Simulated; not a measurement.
# Monolayer T-CdBr2: surface electronic structure

How far below the vacuum do the levels of monolayer T-CdBr2 lie, and where along the normal do they sit?

Calculated with an electronic-structure code; DFT, PBEsol, plane-wave PAW, default files, scalar-relativistic, in the first sound run; inputs show where later runs differ.

**1. Set-up**

The cell holds 3 atoms: 2 Br and 1 Cd. Its edges and angles: a = 3.950 Å, b = 3.950 Å, c = 18.112 Å, α = 90.0°, β = 90.0°, γ = 120.0°. It derives from CdBr2. How the cell was made: sheets cut from a layered crystal; 1 sheet. Regions: L1, 1 atom (1 Br); L2, 1 atom (1 Cd); L3, 1 atom (1 Br). Vacuum lies along c.

**2. Relaxing the atoms**

Levels and vacuum steps follow bond lengths, so the atoms are relaxed first. A dispersion term is on.

input.yaml

```yaml
crystal:
  lattice:
    - [3.95, 0.0, 0.0]
    - [-1.975, 3.420800345, 0.0]
    - [0.0, 0.0, 18.1116666666]
  atoms:
    - { symbol: Br, position: [0.333333333, 0.666666667, 0.585902273] }
    - { symbol: Cd, position: [0.666666667, 0.333333333, 0.5] }
    - { symbol: Br, position: [0.0, 0.0, 0.414097727] }
kpoints:
  mp_grid: { grid: [6, 6, 1] }
scf:
  occupations: { method: fermi_dirac, width: 0.02 }
  n_extra_bands: 8
hamiltonian:
  xc: pbesol
  pseudopotentials: { kind: paw }
  dispersion: d3bj
output:
  forces: true
  write_potential: true
  volumetric_format: []
relax:
  f_tol: 0.03
  max_steps: 45
```

Command:

```
dft run input.yaml --threads 4 --pin off --max-ram 10240MiB --backend cpu --events-out ev --progress --plain --runs-dir out
```

Numbers of over 12 decimals in the logs are rounded to 6 here.

The log of the run:

```text
scf.n_extra_bands = 8 over 17 filled bands (N_el = 34.0): the run solves 25 bands
Engine: dft, x86_64-unknown-linux-gnu
Pseudopotentials: kind: paw
Pseudopotential: Br, paw, valence charge 7, recommended cutoff 420 eV (normal), Br.paw
Pseudopotential: Cd, paw, valence charge 20, recommended cutoff 420 eV (normal), Cd.paw
Functional definition: PBEsol
  exchange = pbesol_x
  correlation = pbesol_c
Crystal: 3 atoms, lattice volume = 244.728 Å³
Basis set: ecut = 420 eV, 4825 PW (Γ), exchange–correlation on 54×54×250 points (8 copies of the dense FFT grid, shifted against one another)
Bands: 25, of which v1, the nominal top of the filled ones, is band 17 counted from 1 (16 counted from 0)
Symmetry: 12 space group operations
Space group: P-3m1 (ITA 164), of the structure as read, at distance tolerance 6.3e-5 Å
k-points: 7 of 36
Non-local potential: Br, projectors of the file, l = 0: 2, l = 1: 2, l = 2: 2
Non-local potential: Cd, projectors of the file, l = 0: 3, l = 1: 2, l = 2: 2, l = 3: 1
PAW form: soft (Blöchl's): semilocal exchange-correlation on the pseudo side does not see the compensation charge
PAW frozen core: Br, regenerated for the run's functional, and the local potential with it (the file was generated under x = pbe(κ = 0.804, μ = 0.219515), c = pbe(β = 0.066725))
PAW frozen core: Cd, regenerated for the run's functional, and the local potential with it (the file was generated under x = pbe(κ = 0.804, μ = 0.219515), c = pbe(β = 0.066725))
PAW one-centre angular grid: Br, 110 points (default); XC on 64 Gauss nodes
PAW one-centre angular grid: Cd, 590 points (default); XC on 64 Gauss nodes
Initial density: superposition of atomic densities (neutral atoms: chi_scale 0, normalization atom), corrected by the library's trained network
Initial wavefunctions: pseudopotential atomic-orbital guess
Functional: x = pbesol(κ = 0.804, μ = 0.123457), c = pbesol(β = 0.046)
SCF iter   1: F=—  HF=-13660.057806 eV  |F-HF|=—  |Δ(HF+E_count)|=         —  Δρ=2.21e-3  dr2=1.36e-2  ethr=1.77e-3  ⟨swp⟩=10.3  Hψ=1096  notcnv=0  defer=1
preconditioner: auto → Resta (q_TF=auto, 1.963 Å⁻¹)  ε∞=1.9  [insulator: Δε(μ)=3.322 eV  Ē_g=13.097 eV  σ=0.020 eV  W_gap=1.00  n_scr=40 (ndim 8)  ℏωp=12.1 eV  f_vac=0.646  D(μ)=0.00/eV (n_scr^D=0)  ε∞_Penn≈1.9  vacuum switching on, ρ_ref=1.2e-2 e/Å³]
SCF iter   2: F=—  HF=-13660.054181 eV  |F-HF|=—  |Δ(HF+E_count)|=   3.63e-3  Δρ=6.87e-4  dr2=1.08e-3  ethr=4.00e-5  ⟨swp⟩=3.0  Hψ=363  notcnv=0  defer=20
SCF iter   3: F=—  HF=-13660.054223 eV  |F-HF|=—  |Δ(HF+E_count)|=   4.23e-5  Δρ=2.58e-4  dr2=1.13e-4  ethr=3.18e-6  ⟨swp⟩=3.4  Hψ=281  notcnv=0  defer=20
iter 4 did not close the SCF: its close was put off for the readings that it lacked (scf_convergence_deferred on its scf_iter line)
SCF iter   4: F=-13660.054275 eV  HF=-13660.054279 eV  |F-HF|=4.81e-6  |Δ(HF+E_count)|=   5.64e-5  Δρ=8.59e-5  dr2=1.73e-5  ethr=3.31e-7  ⟨swp⟩=2.6  Hψ=283  notcnv=0  defer=20
iter 5 did not close the SCF: its close was put off for the readings that it lacked (scf_convergence_deferred on its scf_iter line)
SCF iter   5: F=-13660.054282 eV  HF=-13660.054281 eV  |F-HF|=4.11e-7  |Δ(HF+E_count)|=   1.84e-6  Δρ=1.57e-5  dr2=6.32e-7  ethr=5.09e-8  ⟨swp⟩=2.0  Hψ=251  notcnv=0  defer=20
SCF iter   6: F=-13660.054282 eV  HF=-13660.054282 eV  |F-HF|=6.56e-8  |Δ(HF+E_count)|=   4.87e-7  Δρ=5.00e-6  dr2=4.95e-8  ethr=1.86e-9  ⟨swp⟩=8.9  Hψ=1260  notcnv=0
SCF 1 converged in 6 iterations: F = -13660.054282 eV  dr2 = 4.95e-8
  greatest PAW one-centre occupation: 1.000 electrons in one spin orbital (limit 2), on the Cd atom at site 1 (counted from 0), in its partial waves of l = 0
relax step   1: F+E_penalty+E_count = -13660.05428179 eV  Δ(F+E_penalty+E_count) = +0.000e0 eV  max|allowed force component| = 9.514e-3 eV/Å  Δτ_max = 0.0000 Å  (6 SCF iters, dr2 threshold 2.25e-5 eV, accepted)
Initial density: handed on by an earlier stage of this run
Initial wavefunctions: those handed on with the density
iter 1 solved again at ethr=1.46e-10 eV; its pass at ethr=3.10e-3 eV (dr2=4.95e-8 eV) is discarded
SCF iter   1: F=—  HF=-13660.054281 eV  |F-HF|=—  |Δ(HF+E_count)|=         —  Δρ=5.02e-6  dr2=4.95e-8  ethr=1.46e-10  ⟨swp⟩=1.0  Hψ=527  notcnv=0  defer=20
preconditioner: auto → Resta (q_TF=auto, 1.963 Å⁻¹)  ε∞=1.9  [insulator: Δε(μ)=3.348 eV  Ē_g=13.104 eV  σ=0.020 eV  W_gap=1.00  n_scr=40 (ndim 8)  ℏωp=12.1 eV  f_vac=0.646  D(μ)=0.00/eV (n_scr^D=0)  ε∞_Penn≈1.9  vacuum switching on, ρ_ref=1.2e-2 e/Å³]
SCF iter   2: F=-13660.054282 eV  HF=-13660.054282 eV  |F-HF|=2.63e-8  |Δ(HF+E_count)|=   6.08e-7  Δρ=2.68e-6  dr2=1.41e-8  ethr=1.46e-10  ⟨swp⟩=9.0  Hψ=1000  notcnv=0
SCF 2 converged in 2 iterations: F = -13660.054282 eV  dr2 = 1.41e-8
relax step   2: F+E_penalty+E_count = -13660.05428180 eV  Δ(F+E_penalty+E_count) = -9.284e-9 eV  max|allowed force component| = 9.529e-3 eV/Å  Δτ_max = 0.0000 Å  (2 SCF iters, accepted)
NSCF: frozen V_eff on 7 k-points
the band table was solved once a step of the walk had ended and its energy, with any forces and stress, was formed, with the checks that follow a solve (1275 applications of the Hamiltonian). They found nothing against the state; the energy, forces and stress were not computed again (output.eigenvalues in the input reference)
SCF converged after 2 iterations
Free energy (F): -13660.054282 eV
Harris-Foulkes:  -13660.054282 eV  (|F-HF|=2.63e-8)
Internal energy: -13660.054282 eV  (E = F + TS)
E sigma→0 (E₀):  -13660.054282 eV
Fermi energy:    -1.490532 eV
--- Per-component energies (eV) ---
  E_band       = -817.384070
  E_kinetic    = 771.194514
  E_local      = -18584.537347  (includes V_loc(G=0)·N_el)
  E_nonlocal   = 179.412359
  E_hartree    = 8904.633521
  E_xc         = -697.377351
  E_vxc        = -427.224110  (∫ρ·V_xc dr)
  E_paw        = -8421.255138  (= ΣΔE_a)
  E_vpaw       = -565.497442  (= ΣTr[D̂ρ^β])
  E_aug_tail   = 0.000012  (compensation charges beyond the density's cutoff)
  E_ewald      = 4187.838253
  E_disp       = -0.489605  (pairwise vdW)
  E_core_change = 0.526500  (= ΣΔE_core)
  E_smearing   = -0.000000  (= −TS)
  E_closure    = 0.000000  (closes the sum)
  Σ components = -13660.054282   (vs F -13660.054282, Δ=0.00e0)
--- Forces (eV/Å), atoms counted from 1 ---
  atom   1  Br    -0.00000000    -0.00000000     0.00952915
  atom   2  Cd     0.00000000     0.00000000     0.00000000
  atom   3  Br     0.00000000     0.00000000    -0.00952915
  max |Σ_I F_I| component: 1.85e-17 eV/Å
--- Band table (eV; the first three rows and the last of 7) ---
  k-point 0: bands = [... 13 lower, -3.6393, -3.6393, -3.1760, -3.1760, 0.1724, 2.0642, 3.7291, 3.7847, ... 4 higher]
  k-point 1: bands = [... 13 lower, -3.9164, -3.9038, -3.7932, -3.2109, 0.8740, 2.9113, 3.7437, 4.0536, ... 4 higher]
  k-point 2: bands = [... 13 lower, -4.5719, -4.3845, -3.6054, -3.2838, 0.9674, 2.9095, 4.5976, 4.8498, ... 4 higher]
  k-point 6: bands = [... 13 lower, -5.4776, -5.1653, -3.6491, -3.6491, 1.3084, 4.2685, 4.2685, 5.9766, ... 4 higher]
--- Relaxed structure (2 steps of the walk, 2 accepted, 0 SCFs on fresh bases) ---
  F+E_penalty+E_count = -13660.05428180 eV   max|allowed force component| = 9.529e-3 eV/Å
  atoms:
    - { symbol: Br, position: [0.333333, 0.666667, 0.585902273] }
    - { symbol: Cd, position: [0.666667, 0.333333, 0.5] }
    - { symbol: Br, position: [0.0, 0.0, 0.414098] }
```

Run time: 1.5 s. Hardware: 4 threads of Intel Xeon Platinum 8488C (Sapphire Rapids), shared host; peak memory 0.52 GiB; 4.6 s of CPU time.

Hardly anything moved in the relaxation; the energy changed by under 0.2 meV an atom.

This step gave:

```yaml
free_energy: -13660.0543 eV
fermi_energy: -1.491 eV
symmetry_operations: 12
gap_on_the_k_mesh: 3.348 eV
ionisation_potential_upper_face: 7.155 eV
upper_vacuum_level_less_the_lowest_empty_level_kohn_sham_affinity: 3.807 eV
ionisation_potential_lower_face: 7.155 eV
```

**3. Bands by layer**

The main run: bands along the zone's path, the projected DOS and the planar potential.

input.yaml

```yaml
crystal:
  lattice:
    - [3.95, 0.0, 0.0]
    - [-1.975, 3.420800345, 0.0]
    - [0.0, 0.0, 18.1116666666]
  atoms:
    - { symbol: Br, position: [0.3333333333, 0.6666666667, 0.585902273] }
    - { symbol: Cd, position: [0.6666666667, 0.3333333333, 0.5] }
    - { symbol: Br, position: [0.0, 0.0, 0.414097727] }
kpoints:
  mp_grid: { grid: [12, 12, 1] }
scf:
  occupations: { method: fermi_dirac, width: 0.02 }
  n_extra_bands: 8
hamiltonian:
  xc: pbesol
  pseudopotentials: { kind: paw }
output:
  forces: true
  write_potential: true
  volumetric_format: []
  efg: { contact_densities: true }
  dos:
    projected: true
    de: 0.05
    e_range: [-30, 12]
    method: { smearing: { sigma: 0.12, scheme: gaussian } }
  eigenstates:
    kpoints:
      - [0.33333333, 0.33333333, 0.0]
      - [0.31666667, 0.31666667, 0.0]
      - [0.3, 0.3, 0.0]
      - [0.28333333, 0.28333333, 0.0]
      - [0.26666667, 0.26666667, 0.0]
      - [0.25, 0.25, 0.0]
      # [... 40 more points ...]
      - [0.36666667, 0.26666667, 0.0]
      - [0.35, 0.3, 0.0]
    e_range: [-8.0, 6.0]
    unfold:
      supercell_matrix: [[1, 0, 0], [0, 1, 0], [0, 0, 1]]
      layers:
        axis: 3
        edges: [0.193246, 0.435573, 0.466872, 0.533128, 0.564427, 0.806754]
```

The log of the run:

```text
[...]
Cd: output.efg is read without spin–orbit coupling, which moves field gradients at and beside such atoms by some per cent and up to a factor of two; PAW files take it under magnetization.noncollinear and magnetization.spin_orbit
[...]
Crystal: 3 atoms, lattice volume = 244.728 Å³
Basis set: ecut = 420 eV, 4825 PW (Γ), exchange–correlation on 54×54×250 points (8 copies of the dense FFT grid, shifted against one another)
Bands: 25, of which v1, the nominal top of the filled ones, is band 17 counted from 1 (16 counted from 0)
Symmetry: 12 space group operations
[...]
k-points: 19 of 144
[...]
SCF iter   1: F=—  HF=-13659.568257 eV  |F-HF|=—  |Δ(HF+E_count)|=         —  Δρ=2.14e-3  dr2=1.14e-2  ethr=1.77e-3  ⟨swp⟩=10.3  Hψ=3012  notcnv=0
[...]
SCF iter   6: F=-13659.565225 eV  HF=-13659.565225 eV  |F-HF|=6.13e-8  |Δ(HF+E_count)|=   6.51e-7  Δρ=4.92e-6  dr2=5.09e-8  ethr=2.94e-10  ⟨swp⟩=16.1  Hψ=4317  notcnv=0
SCF 1 converged in 6 iterations: F = -13659.565225 eV  dr2 = 5.09e-8
[...]
NSCF: frozen V_eff on 48 k-points
SCF converged after 6 iterations
Free energy (F): -13659.565225 eV
[...]
Internal energy: -13659.565225 eV  (E = F + TS)
E sigma→0 (E₀):  -13659.565225 eV
Fermi energy:    -1.482607 eV
[...]
--- Forces (eV/Å), atoms counted from 1 ---
  atom   1  Br     0.00000000    -0.00000000     0.04350663
  atom   2  Cd     0.00000000    -0.00000000     0.00000000
  atom   3  Br     0.00000000     0.00000000    -0.04350663
  max |Σ_I F_I| component: 1.68e-29 eV/Å
--- PAW observables at the nuclei: V_zz in 10²¹ V/m², potentials from the cell's mean, atoms counted from 1 ---
  atom   1  Br V_zz =    -4.702923   η = 0.0000   by run symmetry: allowed
            electrostatic potential = -4898.925743 V   contact ρ = 292716.798690 e/Å³
  atom   2  Cd V_zz =    +0.706360   η = 0.0000   by run symmetry: allowed
            electrostatic potential = -7694.351711 V   contact ρ = 1034350.953094 e/Å³
  atom   3  Br V_zz =    -4.702923   η = 0.0000   by run symmetry: allowed
            electrostatic potential = -4898.925743 V   contact ρ = 292716.798690 e/Å³
--- Band table (eV; the first three rows and the last of 19) ---
  k-point 0: bands = [... 13 lower, -3.6398, -3.6398, -3.1765, -3.1765, 0.1721, 2.0639, 3.7293, 3.7848, ... 4 higher]
  k-point 1: bands = [... 13 lower, -3.8706, -3.7130, -3.3785, -3.1855, 0.4058, 2.3595, 3.7525, 3.8538, ... 4 higher]
  k-point 2: bands = [... 13 lower, -3.9169, -3.9044, -3.7937, -3.2114, 0.8736, 2.9110, 3.7435, 4.0536, ... 4 higher]
  k-point 18: bands = [... 13 lower, -5.4781, -5.1658, -3.6496, -3.6496, 1.3080, 4.2682, 4.2682, 5.9762, ... 4 higher]
```

The job ended after 4.9 s (4 threads; peak memory 0.65 GiB; 17 s of CPU time).

The column dr2 measures how far the density is from self-consistency, as an energy; F and HF (Harris–Foulkes) agree once it is small.

Numbers from this step:

```yaml
free_energy: -13659.5652 eV
fermi_energy: -1.483 eV
gap_on_the_k_mesh: 3.349 eV
zero_of_energy: valence-band maximum
share_of_occupied_states_in_no_projected_shell: 0.008 of the occupied states in the window
ionisation_potential_upper_face: 7.156 eV
upper_vacuum_level_less_the_lowest_empty_level_kohn_sham_affinity: 3.808 eV
ionisation_potential_lower_face: 7.156 eV
```

A(k,E), total over k along the path and E. Zero: valence-band maximum.

Ten even steps from '_' (0.01 eV⁻¹) to '@' (4.30 eV⁻¹), each cell a mean:
```
__________________::..______..----::------------::__________
____________________::------::______________________________
....____....______________________________________________..
::::::::::::::----..____________::------::..______..----::::
__________________::--......--::________..::----::..________
______________________..::..________________________________
____________________________________________________________
____________________________________________________________
____________________________________________________________
____________________________________________________________
____________________....::......____________________________
----------==++******##@@@@@@##**======++++**********++==----
--------==++++++++@@@@%%####@@@@@@%%==::............::------
____..----::::++**::__________::==--++********++++==::..____
======--==++++::__________________::--..........::--==++====
****++==--..__________________________::--..______..::==++**
____________....::::::::::::::::::....__..::--------::..____
------------::::......________......::----------------------
____________________________________________________________
____________________________________________________________
____________________________________________________________
____________________________________________________________
```
Columns: k along the path (Å⁻¹) from 0 to 2.51; rows upwards: E (eV) from -6.01 to 6.17.

A(k,E), top over k along the path and E. Zero: valence-band maximum.

Ten even steps from '0' (0.00 eV⁻¹) to '9' (1.53 eV⁻¹), each cell a mean:
```
000000000210001222222222200000
000000000012222000000000000000
000000000000000000000000000000
111111122000000012221000012211
000000000121012100000122110000
000000000001110000000000000000
000000000000000000000000000000
000000000000000000000000000000
000000000000000000000000000000
000000000000000000000000000000
000000000011211100000000000000
333333566779998644455555554333
333334545897678997421111112233
001332255200000233565555532100
443334420000000002311111134444
554331000000000000022100001355
000000011111111111000123222100
222222111000000001122222222222
000000000000000000000000000000
000000000000000000000000000000
000000000000000000000000000000
000000000000000000000000000000
```
Columns: k along the path (Å⁻¹) from 0 to 2.51; rows upwards: E (eV) from -6.01 to 6.17.

A(k,E), middle over k along the path and E. Zero: valence-band maximum.

Values in eV⁻¹, 12 rows by 16 columns, each cell a mean:
```
0.02 0.02 0.02 0.02 0.04 0.10 0.07 0.09 0.11 0.14 0.16 0.17 0.18 0.08 0.02 0.02
0.26 0.26 0.25 0.24 0.13 0.02 0.04 0.02 0.05 0.18 0.13 0.04 0.02 0.05 0.21 0.26
0.03 0.03 0.03 0.03 0.11 0.19 0.18 0.19 0.17 0.07 0.14 0.25 0.26 0.23 0.08 0.03
0.01 0.01 0.01 0.01 0.01 0.01 0.02 0.02 0.01 0.01 0.01 0.01 0.01 0.01 0.01 0.01
0.01 0.01 0.01 0.01 0.01 0.01 0.01 0.01 0.01 0.01 0.01 0.01 0.01 0.01 0.01 0.01
0.01 0.01 0.02 0.01 0.02 0.03 0.05 0.04 0.03 0.02 0.02 0.02 0.02 0.02 0.02 0.01
0.25 0.23 0.22 0.24 0.26 0.34 0.31 0.33 0.31 0.25 0.22 0.22 0.23 0.22 0.24 0.25
0.08 0.13 0.21 0.25 0.20 0.06 0.04 0.04 0.11 0.21 0.20 0.22 0.23 0.24 0.18 0.08
0.35 0.29 0.18 0.06 0.04 0.04 0.04 0.04 0.04 0.06 0.15 0.14 0.12 0.13 0.23 0.35
0.21 0.22 0.22 0.23 0.23 0.23 0.23 0.23 0.23 0.23 0.23 0.23 0.25 0.24 0.22 0.21
0.01 0.01 0.01 0.01 0.01 0.01 0.01 0.01 0.01 0.01 0.01 0.02 0.02 0.02 0.02 0.01
0.00 0.00 0.00 0.00 0.00 0.00 0.00 0.00 0.00 0.00 0.00 0.00 0.00 0.00 0.00 0.00
```
Columns: k along the path (Å⁻¹) from 0 to 2.51; rows upwards: E (eV) from -6.01 to 6.17.

Peaks of A(k,E) at the labelled points: for each region the eleven nearest the zero at most, each over 6 % of that point's highest, and the highest may be left out; weight and spread sum the levels within three half widths or 0.3 eV, so near peaks share levels. Peaks of the spectral function, the first 40 of 52 rows:

```
point  weight on  E (eV)  A (1/eV)  weight near the peak  rms spread of levels (eV)
    K      total   -3.55     3.245                     1                          0
    K      total   -2.31     6.682                     2                          0
    K      total   -1.99     3.803                     1                          0
    K      total   -0.47     6.373                     2                          0
    K      total    4.49     3.168                     1                          0
    K        top   -3.55     0.813                 0.249                          0
    K        top   -2.31     1.942                 0.574                          0
    K        top   -1.99     1.367                 0.374                          0
    K        top   -0.47     2.019                 0.634                          0
    K        top    4.49     0.778                 0.245                          0
    K     middle   -3.55     0.747                 0.232                          0
    K     middle   -2.31     1.303                 0.404                          0
    K     middle   -0.47     0.909                 0.285                          0
    K     middle    4.49     0.993                 0.313                          0
    Γ      total   -3.19     3.179                     1                          0
    Γ      total   -0.83     3.731                     1                          0
    Γ      total   -0.47     6.874                     2                          0
    Γ      total   -0.01     6.688                     2                          0
    Γ      total    3.35     3.201                     1                          0
    Γ      total    5.23     3.206                     1                          0
    Γ        top   -3.19     0.741                 0.232                          0
    Γ        top   -0.83     1.156                   0.3                          0
    Γ        top   -0.47     2.536                 0.743                          0
    Γ        top   -0.01     2.428                 0.726                          0
    Γ        top    3.35     0.774                 0.241                          0
    Γ        top    5.23     0.974                 0.304                          0
    Γ     middle   -3.19      0.92                 0.291                          0
    Γ     middle   -0.83     0.406                 0.118                          0
    Γ     middle   -0.47     0.353                 0.093                          0
    Γ     middle   -0.01     0.663                 0.203                          0
    Γ     middle    3.35     0.685                 0.215                          0
    Γ     middle    5.23     0.357                 0.112                          0
    M      total   -3.65     3.258                     1                          0
    M      total   -2.93     3.256                     1                          0
    M      total   -1.47      5.87                     2                      0.031
    M      total   -0.33     3.974                     2                      0.093
    M      total   -0.15     3.959                     2                      0.093
    M      total    3.79     3.177                     1                          0
    M      total    6.03     3.191                     1                          0
    M        top   -3.65     0.812                 0.247                          0
```

[end of part 1 of 3]

[Logs are printed without paths, hosts, clocks, repeated set-up lines and the standing remarks that a program may print on its own settings, such as how far it seeks lower states.]

[Hosts, paths, dates, database ids (printed as entryN), source tags and the programs' standing remarks are cut or masked in the printed files.]

[Maps of the electrostatic potential energy from the program leave out the sawtooth potential of an applied field or a dipole correction, so their vacuum need not be flat; work functions include it.]
